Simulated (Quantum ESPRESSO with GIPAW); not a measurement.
# Working through the 19F shielding tensor of KZnF3

A GIPAW calculation (PBE, plane-wave PAW, Quantum ESPRESSO with GIPAW in a patched development version; no macroscopic shape term) gives this shielding tensor, in ppm and Cartesian axes, for one F site of KZnF3 (atom 3; bound to Zn2K4; site symmetry 4/mmm):

```
    319.68        0.00        0.00
      0.00      352.43        0.00
      0.00        0.00      319.68
```

The cell is the Pm-3m form of a database entry, static and at 0 K.

Shifts follow from reference lines fitted to measured solids with this functional and these files. 19F: δ = (115.5 − σ) / 1.179, zero at CFCl3, fitted to 7 measured values, from BaF2, CdF2, KF, LiF, MgF2, NaF and ZnF2, with a scatter of 6.5 ppm r.m.s. (CaF2 fall off this line, as semilocal functionals put their cations' empty d or f shells too low, and are left out), on σ without the shape term. Kinds of site that fitted badly were split off after the misses were seen, so the scatter is that of the points kept.

**Task.** Find the isotropic shielding, the principal values, span and skew, and the reduced anisotropy and asymmetry, and turn them into shifts.

1. The isotropic value is a third of the trace: (319.68 + 352.43 + 319.68) / 3 = 330.6 ppm.

2. Line positions depend to first order on the symmetric part alone, (σ + σᵀ)/2, which here differs from the tensor by rounding at most. Less the isotropic value it is

```
    -10.92        0.00        0.00
      0.00       21.83        0.00
      0.00        0.00      -10.92
```

3. For this traceless matrix D, let p = tr(D²)/6 = 119.2 and q = det(D)/2 = 1301. With φ = arccos(q / p^(3/2)) / 3 = 0.00°, the eigenvalues are 2√p cos(φ + 120°·m): 21.8, -10.9 and -10.9. So σ11 = 319.7, σ22 = 319.7 and σ33 = 352.4 ppm.

4. Span Ω = σ33 − σ11 = 32.8 ppm. Skew κ = 3(σ_iso − σ22)/Ω = 1.00.

5. In the Haeberlen order, zz is the value farthest from σ_iso (352.4), yy the nearest (319.7). The reduced anisotropy is σ_zz − σ_iso = 21.8 ppm and η = (σ_yy − σ_xx)/(σ_zz − σ_iso) = 0.00. η = 0 and κ = ±1 follow from the axis through the site.

6. On the shift scale δ = (115.5 − σ) / 1.179: δ_iso = -182.4 ppm, δ11 = -173.1, δ22 = -173.1, δ33 = -200.9 ppm. From the shielding alone, a static powder pattern of a rigid site has its edges at δ11 and δ33 and its peak at δ22; dipolar couplings among these abundant spins would blur it. The line's scatter, 6.5 ppm, is the least error to expect on δ_iso. The slope was fitted to isotropic values, so its use on principal values is an assumption.

Wall times in the study that this comes from, which may hold more runs than are used here (PBE, KZnF3, 5 atoms, k-mesh 4×4×4, cutoff 55 Ry), all on 2 MPI ranks of Arm Neoverse V1, shared host:

| program | run | wall time |
| --- | --- | --- |
| Quantum ESPRESSO's pw.x | SCF | 20 s |
| Quantum ESPRESSO's gipaw.x | NMR shieldings | 2.3 min |

Each time is that of one step. Some steps read the files of earlier runs, which need not all be listed here.

[Banner, clock, file and message-heading lines were taken out of the pw.x and gipaw.x logs.]

[Logs are printed without paths, hosts, clocks, repeated set-up lines and the standing remarks that a program may print on its own settings, such as how far it seeks lower states.]

[Hosts, paths, dates, database ids (printed as entryN), source tags and the programs' standing remarks are cut or masked in the printed files.]

[This study's Quantum ESPRESSO runs used a patched development version (8.0dev).]
